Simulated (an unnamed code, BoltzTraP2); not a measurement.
## NaHO: band edges, effective masses and transport

How do electrons and holes move in NaHO? Find the band edges, their curvature and the transport coefficients against doping.

Calculated with the unnamed code; DFT PBEsol, scalar-relativistic, plane waves, PAW.

### Step 1. Starting point

Symmetry: R3m, No. 160, trigonal system. Conventional cell: a = 3.811 Å, b = 3.811 Å, c = 7.622 Å, α = 90.00°, β = 90.00°, γ = 120.00°. Nearest to Na lie 3 H at 2.26 Å and 6 O at 2.44 to 2.65 Å. H has 1 O at 0.97 Å and 3 Na at 2.26 Å nearest. Nearest to O lie 1 H at 0.97 Å and 6 Na at 2.44 to 2.65 Å. Farther neighbours and most contacts between anions are not listed.

Structure file:

```cif
data_structure
_symmetry_space_group_name_H-M 'R3m:H'
_symmetry_Int_Tables_number 160
_cell_length_a 3.8113
_cell_length_b 3.8113
_cell_length_c 7.6215
_cell_angle_alpha 90.000
_cell_angle_beta 90.000
_cell_angle_gamma 120.000
_cell_volume 95.88
loop_
_atom_site_label
_atom_site_type_symbol
_atom_site_symmetry_multiplicity
_atom_site_Wyckoff_symbol
_atom_site_fract_x
_atom_site_fract_y
_atom_site_fract_z
_atom_site_occupancy
Na1 Na 3 a 0.33333 0.66667 0.68070 1
H1 H 3 a 0.33333 0.66667 0.27997 1
O1 O 3 a 0.33333 0.66667 0.15254 1
```

### Step 2. A first look on a coarse mesh

A cheap first run: it tells metal from semiconductor and sets the mesh and the occupations of what follows.

File input.yaml:

```yaml
crystal:
  lattice:
    - [1.905653, 1.100229, 2.540512]
    - [-1.905653, 1.100229, 2.540512]
    - [0.0, -2.200459, 2.540512]
  atoms:
    - { symbol: Na, position: [0.01403, 0.01403, 0.01403] }
    - { symbol: H, position: [0.613306, 0.613306, 0.613306] }
    - { symbol: O, position: [0.485869, 0.485869, 0.485869] }
kpoints:
  mp_grid: { grid: [6, 6, 6] }
hamiltonian:
  xc: pbesol
scf:
  occupations: { method: gaussian, width: 0.1 }
output:
  forces: true
  stress: true
  eigenvalues: true
```

Launch:

```
dft run input.yaml --threads 2 --pin off --max-ram 5120MiB --backend cpu --events-out ev --progress --plain --runs-dir out
```

Numbers of over 12 decimals in the logs are rounded to 6 here.

Log:

```text
Engine: dft, aarch64-unknown-linux-gnu
Pseudopotentials: kind: paw
Pseudopotential: Na, paw, valence charge 9, recommended cutoff 420 eV (normal), Na.paw
Pseudopotential: H, paw, valence charge 1, recommended cutoff 420 eV (normal), H.paw
Pseudopotential: O, paw, valence charge 6, recommended cutoff 420 eV (normal), O.paw
Functional definition: PBEsol
  exchange = pbesol_x
  correlation = pbesol_c
Crystal: 3 atoms, lattice volume = 31.959 Å³
Basis set: ecut = 420 eV, 633 PW (Γ), exchange–correlation on 48×48×48 points (8 copies of the dense FFT grid, shifted against one another)
Bands: 12, of which v1, the nominal top of the filled ones, is band 8 counted from 1 (7 counted from 0)
Symmetry: 6 space group operations
Space group: R3m (ITA 160), of the structure as read, at distance tolerance 3.2e-5 Å
k-points: 32 of 216 (time reversal used)
Non-local potential: Na, projectors of the file, l = 0: 3, l = 1: 2, l = 2: 1
Non-local potential: H, projectors of the file, l = 0: 2, l = 1: 1
Non-local potential: O, projectors of the file, l = 0: 2, l = 1: 2, l = 2: 1
PAW form: soft (Blöchl's): semilocal exchange-correlation on the pseudo side does not see the compensation charge
PAW frozen core: Na, regenerated for the run's functional, and the local potential with it (the file was generated under x = pbe(κ = 0.804, μ = 0.219515), c = pbe(β = 0.066725))
PAW frozen core: O, regenerated for the run's functional, and the local potential with it (the file was generated under x = pbe(κ = 0.804, μ = 0.219515), c = pbe(β = 0.066725))
PAW one-centre angular grid: Na, 110 points (default); XC on 64 Gauss nodes
PAW one-centre angular grid: H, 110 points (default); XC on 64 Gauss nodes
PAW one-centre angular grid: O, 110 points (default); XC on 64 Gauss nodes
Initial density: superposition of atomic densities (neutral atoms: chi_scale 0, normalization atom), corrected by the library's trained network
Initial wavefunctions: pseudopotential atomic-orbital guess
Functional: x = pbesol(κ = 0.804, μ = 0.123457), c = pbesol(β = 0.046)
SCF iter   1: F=—  HF=-2053.691464 eV  |F-HF|=—  |Δ(HF+E_count)|=         —  Δρ=1.04e-2  dr2=3.07e-2  ethr=1.77e-3  ⟨swp⟩=5.0  Hψ=2144  notcnv=0
preconditioner: auto → none  [insulator: Δε(μ)=3.080 eV  Ē_g=22.762 eV  σ=0.100 eV  W_gap=1.00  n_scr=6 (ndim 8)  ℏωp=24.6 eV  f_vac=0.057  D(μ)=0.00/eV (n_scr^D=0)  ε∞_Penn≈2.2]
SCF iter   2: F=—  HF=-2053.685830 eV  |F-HF|=—  |Δ(HF+E_count)|=   5.63e-3  Δρ=6.52e-3  dr2=9.96e-3  ethr=1.92e-4  ⟨swp⟩=2.0  Hψ=863  notcnv=0
SCF iter   3: F=—  HF=-2053.683286 eV  |F-HF|=—  |Δ(HF+E_count)|=   2.54e-3  Δρ=1.33e-3  dr2=5.06e-4  ethr=6.23e-5  ⟨swp⟩=2.0  Hψ=504  notcnv=0
SCF iter   4: F=—  HF=-2053.683317 eV  |F-HF|=—  |Δ(HF+E_count)|=   3.16e-5  Δρ=2.15e-4  dr2=1.18e-5  ethr=3.16e-6  ⟨swp⟩=2.3  Hψ=518  notcnv=0
SCF iter   5: F=—  HF=-2053.683315 eV  |F-HF|=—  |Δ(HF+E_count)|=   2.14e-6  Δρ=4.62e-5  dr2=3.71e-7  ethr=7.37e-8  ⟨swp⟩=2.2  Hψ=528  notcnv=0
SCF iter   6: F=-2053.683316 eV  HF=-2053.683316 eV  |F-HF|=5.45e-9  |Δ(HF+E_count)|=   6.27e-7  Δρ=4.41e-6  dr2=3.36e-9  ethr=6.25e-10  ⟨swp⟩=6.1  Hψ=1844  notcnv=0
SCF 1 converged in 6 iterations: F = -2053.683316 eV  dr2 = 3.36e-9
  greatest PAW one-centre occupation: 0.999 electrons in one spin orbital (limit 2), on the Na atom at site 0 (counted from 0), in its partial waves of l = 0
SCF converged after 6 iterations
Free energy (F): -2053.683316 eV
Harris-Foulkes:  -2053.683316 eV  (|F-HF|=5.45e-9)
Internal energy: -2053.683316 eV  (E = F + TS)
E sigma→0 (E₀):  -2053.683316 eV
Fermi energy:    3.269600 eV
--- Per-component energies (eV) ---
  E_band       = -241.962097
  E_kinetic    = 309.740653
  E_local      = -1613.264295  (includes V_loc(G=0)·N_el)
  E_nonlocal   = 165.988815
  E_hartree    = 562.916187
  E_xc         = -120.419638
  E_vxc        = -155.028941  (∫ρ·V_xc dr)
  E_paw        = -406.273027  (= ΣΔE_a)
  E_vpaw       = -75.232745  (= ΣTr[D̂ρ^β])
  E_aug_tail   = 0.001135  (compensation charges beyond the density's cutoff)
  E_ewald      = -952.463128
  E_core_change = 0.089982  (= ΣΔE_core)
  E_smearing   = -0.000000  (= −TS)
  E_closure    = -0.000000  (closes the sum)
  Σ components = -2053.683316   (vs F -2053.683316, Δ=0.00e0)
--- Forces (eV/Å), atoms counted from 1 ---
  atom   1  Na     0.00000000    -0.00000001     0.08402303
  atom   2  H     -0.00000000    -0.00000001     0.12643505
  atom   3  O     -0.00000000     0.00000001    -0.21047754
  max |Σ_I F_I| component: 1.95e-5 eV/Å
--- Stress (GPa, compression-positive) ---
       -2.393239       0.000000       0.000000
        0.000000      -2.393239      -0.000000
        0.000000      -0.000000      -1.501782
  P = ⅓ Tr σ = -2.0961 GPa (-20.961 kbar)
--- Band table (eV; the first three rows and the last of 32) ---
  k-point 0: bands = [... 4 lower, -15.4065, -1.6581, 1.6699, 1.6699, 4.8672, 14.6546, 14.6546, 14.9289]
  k-point 1: bands = [... 4 lower, -15.3237, -1.8298, 1.1472, 1.6433, 5.7310, 12.9961, 14.9508, 15.7960]
  k-point 2: bands = [... 4 lower, -15.1574, -2.2199, 0.5454, 1.5913, 7.1933, 11.4375, 15.3989, 16.2832]
  k-point 31: bands = [... 4 lower, -14.8929, -3.4402, 1.1436, 1.1436, 8.7818, 11.4970, 14.8198, 14.8198]
```

Run time: 0.83 s. Hardware: 2 threads of Arm Neoverse V1, shared host; peak memory 0.27 GiB.

In the SCF lines HF is the Harris–Foulkes energy and dr2 the Hartree energy of the density residual, in eV; the loop may stop once dr2 is under the threshold and the program's other checks hold. Hψ counts applications of the Hamiltonian.

A gap read on the k-mesh alone can miss the band edges.

This step gave:

| Quantity | Value |
| --- | --- |
| free energy | -2053.6833 eV |
| pressure | -2.096 GPa |
| energy per atom | -684.5611 eV |
| volume per atom | 10.65 Å³ |
| VBM k | 0, 0, 0 |
| CBM k | 0, 0, 0 |
| gap on the ground-state mesh | 3.197 eV |
| direct gap on the ground-state mesh | 3.197 eV |

Force by atom:

```
atom  x (eV/Å)  y (eV/Å)  z (eV/Å)   size
 Na1     0.000     0.000     0.084  0.084
  H2     0.000     0.000     0.126  0.126
  O3     0.000     0.000    -0.210  0.210
```

The cell starts stretched (-2.1 GPa), and the mesh shows a gap of 3.20 eV.

### Step 3. Relaxation

Gaps and masses hang on the geometry, which is therefore relaxed at this level first.

input.yaml, the sections that differ from step 2:

```yaml
kpoints:
  mp_grid: { grid: [9, 9, 9] }
scf:
  occupations: { method: gaussian, width: 0.02 }
relax:
  adjacent_minimum: "off"
  f_tol: 0.005
  max_steps: 80
  cell: { stress_tol: 0.05 }
# crystal, hamiltonian, output: as in step 2
```

Log:

```text
[...]
Crystal: 3 atoms, lattice volume = 31.959 Å³
Basis set: ecut = 420 eV, 633 PW (Γ), exchange–correlation on 48×48×48 points (8 copies of the dense FFT grid, shifted against one another)
Bands: 12, of which v1, the nominal top of the filled ones, is band 8 counted from 1 (7 counted from 0)
Symmetry: 6 space group operations
[...]
k-points: 85 of 729 (time reversal used)
[...]
SCF iter   1: F=—  HF=-2053.691217 eV  |F-HF|=—  |Δ(HF+E_count)|=         —  Δρ=1.04e-2  dr2=3.07e-2  ethr=1.77e-3  ⟨swp⟩=5.9  Hψ=5749  notcnv=0
[...]
SCF iter   6: F=-2053.683338 eV  HF=-2053.683338 eV  |F-HF|=5.57e-9  |Δ(HF+E_count)|=   6.43e-7  Δρ=4.91e-6  dr2=4.24e-9  ethr=6.25e-10  ⟨swp⟩=6.0  Hψ=4872  notcnv=0
SCF 1 converged in 6 iterations: F = -2053.683338 eV  dr2 = 4.24e-9
[...]
relax step   1: F+E_penalty+E_count = -2053.68333833 eV  Δ(F+E_penalty+E_count) = +0.000e0 eV  max|allowed force component| = 2.109e-1 eV/Å  Δτ_max = 0.0000 Å  P = -2.099 GPa  Ω = 31.959 Å³  (6 SCF iters, dr2 threshold 1.00e-7 eV, accepted)
Crystal: 3 atoms, lattice volume = 30.753 Å³
Basis set: ecut = 420 eV, 609 PW (Γ), exchange–correlation on 48×48×48 points (8 copies of the dense FFT grid, shifted against one another)
[...]
iter 1 solved again at ethr=7.17e-6 eV; its pass at ethr=3.10e-3 eV (dr2=1.15e-3 eV) is discarded
[...]
SCF iter   5: F=-2053.700150 eV  HF=-2053.700150 eV  |F-HF|=7.64e-8  |Δ(HF+E_count)|=   2.15e-6  Δρ=1.97e-5  dr2=7.97e-8  ethr=1.87e-9  ⟨swp⟩=3.6  Hψ=4797  notcnv=0
SCF 2 converged in 5 iterations: F = -2053.700150 eV  dr2 = 7.97e-8
relax step   2: F+E_penalty+E_count = -2053.70015000 eV  Δ(F+E_penalty+E_count) = -1.681e-2 eV  max|allowed force component| = 9.980e-2 eV/Å  Δτ_max = 0.0096 Å  P = -0.876 GPa  Ω = 30.753 Å³  energy of the carried Pulay correction = +3.915e-3 eV  (5 SCF iters, dr2 threshold 3.00e-7 eV, accepted)
Crystal: 3 atoms, lattice volume = 30.003 Å³
Basis set: ecut = 420 eV, 603 PW (Γ), exchange–correlation on 48×48×48 points (8 copies of the dense FFT grid, shifted against one another)
[...]
SCF iter   5: F=-2053.705441 eV  HF=-2053.705441 eV  |F-HF|=5.93e-8  |Δ(HF+E_count)|=   2.37e-8  Δρ=2.99e-5  dr2=1.39e-7  ethr=1.87e-9  ⟨swp⟩=3.3  Hψ=4161  notcnv=0
SCF 3 converged in 5 iterations: F = -2053.705441 eV  dr2 = 1.39e-7
relax step   3: F+E_penalty+E_count = -2053.70544105 eV  Δ(F+E_penalty+E_count) = -5.291e-3 eV  max|allowed force component| = 2.710e-2 eV/Å  Δτ_max = 0.0105 Å  P = +0.121 GPa  Ω = 30.003 Å³  energy of the carried Pulay correction = +6.428e-3 eV  (5 SCF iters, dr2 threshold 3.00e-7 eV, accepted)
[...]
relax step   4: F+E_penalty+E_count = -2053.70542562 eV  Δ(F+E_penalty+E_count) = +1.543e-5 eV  max|allowed force component| = 1.523e-2 eV/Å  Δτ_max = 0.0068 Å  P = +0.063 GPa  Ω = 30.068 Å³  energy of the carried Pulay correction = +6.207e-3 eV  (5 SCF iters, dr2 threshold 4.59e-8 eV, accepted)
[...]
relax step   5: F+E_penalty+E_count = -2053.70511199 eV  Δ(F+E_penalty+E_count) = +3.136e-4 eV  max|allowed force component| = 1.619e-1 eV/Å  Δτ_max = 0.0167 Å  P = +0.316 GPa  Ω = 30.148 Å³  energy of the carried Pulay correction = +5.936e-3 eV  (6 SCF iters, dr2 threshold 1.51e-8 eV, rejected (line search))
[...]
relax step   6: F+E_penalty+E_count = -2053.70539992 eV  Δ(F+E_penalty+E_count) = +2.570e-5 eV  max|allowed force component| = 8.648e-3 eV/Å  Δτ_max = 0.0081 Å  P = +0.026 GPa  Ω = 30.123 Å³  energy of the carried Pulay correction = +6.020e-3 eV  (7 SCF iters, accepted)
[...]
relax step   7: F+E_penalty+E_count = -2053.70520718 eV  Δ(F+E_penalty+E_count) = +1.927e-4 eV  max|allowed force component| = 4.787e-4 eV/Å  Δτ_max = 0.0111 Å  P = +0.004 GPa  Ω = 30.205 Å³  energy of the carried Pulay correction = +5.745e-3 eV  (6 SCF iters, dr2 threshold 4.67e-9 eV, accepted)
[...]
relax step   8: F+E_penalty+E_count = -2053.70090974 eV  Δ(F+E_penalty+E_count) = +4.297e-3 eV  max|allowed force component| = 3.379e-3 eV/Å  Δτ_max = 0.0000 Å  P = -0.217 GPa  Ω = 30.205 Å³  stress off target by 2.96e-1 GPa  SCF on the basis re-selected at this cell (its energy is not comparable with the rows above)  (6 SCF iters)
[...]
relax step   9: F+E_penalty+E_count = -2053.70173845 eV  Δ(F+E_penalty+E_count) = -8.287e-4 eV  max|allowed force component| = 1.538e-3 eV/Å  Δτ_max = 0.0062 Å  P = -0.002 GPa  Ω = 29.985 Å³  energy of the carried Pulay correction = +6.464e-4 eV  (4 SCF iters, dr2 threshold 2.19e-7 eV, accepted)
[...]
SCF iter   5: F=-2053.701141 eV  HF=-2053.701141 eV  |F-HF|=6.82e-12  |Δ(HF+E_count)|=  2.51e-10  Δρ=3.15e-7  dr2=9.59e-12  ethr=1.00e-12  ⟨swp⟩=6.0  Hψ=4314  notcnv=0
SCF 10 converged in 5 iterations: F = -2053.701141 eV  dr2 = 9.59e-12
relax step  10: F+E_penalty+E_count = -2053.70114058 eV  Δ(F+E_penalty+E_count) = +5.979e-4 eV  max|allowed force component| = 6.781e-4 eV/Å  Δτ_max = 0.0000 Å  P = -0.020 GPa  Ω = 29.985 Å³  stress off target by 2.17e-2 GPa  SCF on the basis re-selected at this cell (its energy is not comparable with the rows above)  (5 SCF iters)
[...]
SCF converged after 5 iterations
Free energy (F): -2053.701141 eV
[...]
Internal energy: -2053.701141 eV  (E = F + TS)
E sigma→0 (E₀):  -2053.701141 eV
Fermi energy:    3.819950 eV
[...]
--- Forces (eV/Å), atoms counted from 1 ---
  atom   1  Na     0.00000000    -0.00000000     0.00018930
  atom   2  H      0.00000000     0.00000000    -0.00067836
  atom   3  O     -0.00000000    -0.00000000     0.00048819
  max |Σ_I F_I| component: 8.73e-7 eV/Å
--- Stress (GPa, compression-positive) ---
       -0.021731       0.000000       0.000000
        0.000000      -0.021731      -0.000000
       -0.000000      -0.000000      -0.015648
  P = ⅓ Tr σ = -0.0197 GPa (-0.197 kbar)
--- Band table (eV; the first three rows and the last of 85) ---
  k-point 0: bands = [... 4 lower, -15.0512, -1.1530, 2.1196, 2.1196, 5.5202, 15.3227, 15.3227, 15.8018]
  k-point 1: bands = [... 4 lower, -15.0025, -1.2424, 1.8276, 2.1072, 5.9657, 14.3559, 15.4726, 16.3818]
  k-point 2: bands = [... 4 lower, -14.8795, -1.4927, 1.3180, 2.0760, 6.9146, 13.1623, 15.8341, 16.8788]
  k-point 84: bands = [... 4 lower, -14.4389, -3.0619, 1.4286, 1.5128, 9.5550, 12.4584, 14.9790, 15.7159]
--- Relaxed structure (8 steps of the walk, 7 accepted, 2 SCFs on fresh bases) ---
  F+E_penalty+E_count = -2053.70114058 eV   max|allowed force component| = 6.781e-4 eV/Å   (the final SCF, on the basis selected at the relaxed cell)
  cell:  # Å, volume = 29.9855 Å³
    - [1.874072, 1.081996, 2.464606]
    - [-1.874072, 1.081996, 2.464606]
    - [0, -2.163992, 2.464606]
  atoms:
    - { symbol: Na, position: [0.018073, 0.018073, 0.018073] }
    - { symbol: H, position: [0.613402, 0.613402, 0.613402] }
    - { symbol: O, position: [0.481730, 0.481730, 0.481730] }
```

Wall time 21 s (2 threads); peak memory 0.33 GiB.

The steps of the relaxation:

```
step  energy less that of the first step (eV)  largest force component (eV/Å)  pressure (GPa)  volume (Å³)
   1                                   0.0000                          0.2109           -2.10        31.96
   2                                  -0.0168                          0.0998           -0.88        30.75
   3                                  -0.0221                          0.0271            0.12        30.00
   4                                  -0.0221                          0.0152            0.06        30.07
   5                                  -0.0218                          0.1619            0.32        30.15
   6                                  -0.0221                          0.0086            0.03        30.12
   7                                  -0.0219                          0.0005            0.00        30.20
  8*                                  -0.0176                          0.0034           -0.22        30.20
   9                                  -0.0184                          0.0015            0.00        29.99
 10*                                  -0.0178                          0.0007           -0.02        29.99
```

Relaxation steps marked * repeat the geometry before them on a plane-wave basis chosen anew for their cell, so energy and pressure can jump there. Relaxation step 5 was tried and not accepted.

Forces are held to the 6 operations that the run works with; a distortion that breaks them can't arise in this run.

```
conventional cell, symmetrised  before  after  change
                         a (Å)   3.811  3.748  -1.7 %
                         b (Å)   3.811  3.748  -1.7 %
                         c (Å)   7.622  7.394  -3.0 %
              volume (Å³/atom)   10.65  10.00  -6.2 %
```

The atoms that moved most (Å, as changes of fractional coordinates times the final cell):

```
atom     dx     dy      dz  length
  O3  0.000  0.000  -0.031   0.031
 Na1  0.000  0.000   0.030   0.030
```

Final coordinates:

```xyz
3
Lattice="1.8741 1.0820 2.4646 -1.8741 1.0820 2.4646 0.0000 -2.1640 2.4646" Properties=species:S:1:pos:R:3 pbc="T T T"
Na    0.0000    0.0000    0.1336
H     0.0000    0.0000    4.5354
O     0.0000    0.0000    3.5618
```

Numbers from this step:

| Item | Value |
| --- | --- |
| free energy | -2053.7011 eV |
| pressure | -0.01970 GPa |
| energy per atom | -684.5670 eV |
| volume per atom | 9.995 Å³ |
| gap on the ground-state mesh | 3.401 eV |
| direct gap on the ground-state mesh | 3.401 eV |

The relaxation ends with a largest force component of 6.8e-4 eV/Å and a pressure of -0.02 GPa.

### Step 4. Tight relaxation

The runs that follow take small differences, which need a base closer to rest than an ordinary relaxation gives.

File input.yaml:

```yaml
crystal:
  lattice:
    - [1.8740720088, 1.0819958171, 2.464606266]
    - [-1.8740720088, 1.0819958171, 2.464606266]
    - [0.0, -2.1639921192, 2.4646060531]
  atoms:
    - { symbol: Na, position: [0.0180730877, 0.0180730877, 0.0180730877] }
    - { symbol: H, position: [0.61340153, 0.61340153, 0.61340153] }
    - { symbol: O, position: [0.4817303823, 0.4817303823, 0.4817303823] }
kpoints:
  mp_grid: { grid: [9, 9, 9] }
hamiltonian:
  xc: pbesol
scf:
  occupations: { method: fixed }
output:
  forces: true
  stress: true
  eigenvalues: true
relax:
  adjacent_minimum: "off"
  f_tol: 0.001
  max_steps: 60
  cell: { stress_tol: 0.01 }
```

Log:

```text
[...]
Crystal: 3 atoms, lattice volume = 29.985 Å³
Basis set: ecut = 420 eV, 603 PW (Γ), exchange–correlation on 48×48×48 points (8 copies of the dense FFT grid, shifted against one another)
Bands: 12, of which v1, the nominal top of the filled ones, is band 8 counted from 1 (7 counted from 0)
Symmetry: 6 space group operations
[...]
k-points: 85 of 729 (time reversal used)
[...]
--- Relaxed structure (3 steps of the walk, 3 accepted, 2 SCFs on fresh bases) ---
[...]
cell:  # Å, volume = 29.9717 Å³
    - [1.873750, 1.081810, 2.464324]
    - [-1.873750, 1.081810, 2.464324]
    - [0, -2.163621, 2.464324]
  atoms:
    - { symbol: Na, position: [0.018053, 0.018053, 0.018053] }
    - { symbol: H, position: [0.613418, 0.613418, 0.613418] }
    - { symbol: O, position: [0.481734, 0.481734, 0.481734] }
[key lines of the parts left out:]
SCF converged after 5 iterations
Free energy (F): -2053.701141 eV
Fermi energy:    2.122888 eV
P = ⅓ Tr σ = -0.0006 GPa (-0.006 kbar)
```

Run time: 8.8 s. Hardware: 2 threads; peak memory 0.32 GiB.

Little changed from the start: no atom moved by 0.005 Å and no cell edge by 0.1 %.

This step gave:

| Quantity | Value |
| --- | --- |
| pressure | -6.13e-4 GPa |
| volume per atom | 9.991 Å³ |
| gap on the ground-state mesh | 3.402 eV |
| direct gap on the ground-state mesh | 3.402 eV |

[end of part 1 of 4]

[Launcher and loader lines and one remark on files are left out of these logs.]

[Logs are printed without paths, hosts, clocks, repeated set-up lines and the standing remarks that a program may print on its own settings, such as how far it seeks lower states.]

[Hosts, paths, dates, database ids (printed as entryN), source tags and the programs' standing remarks are cut or masked in the printed files.]
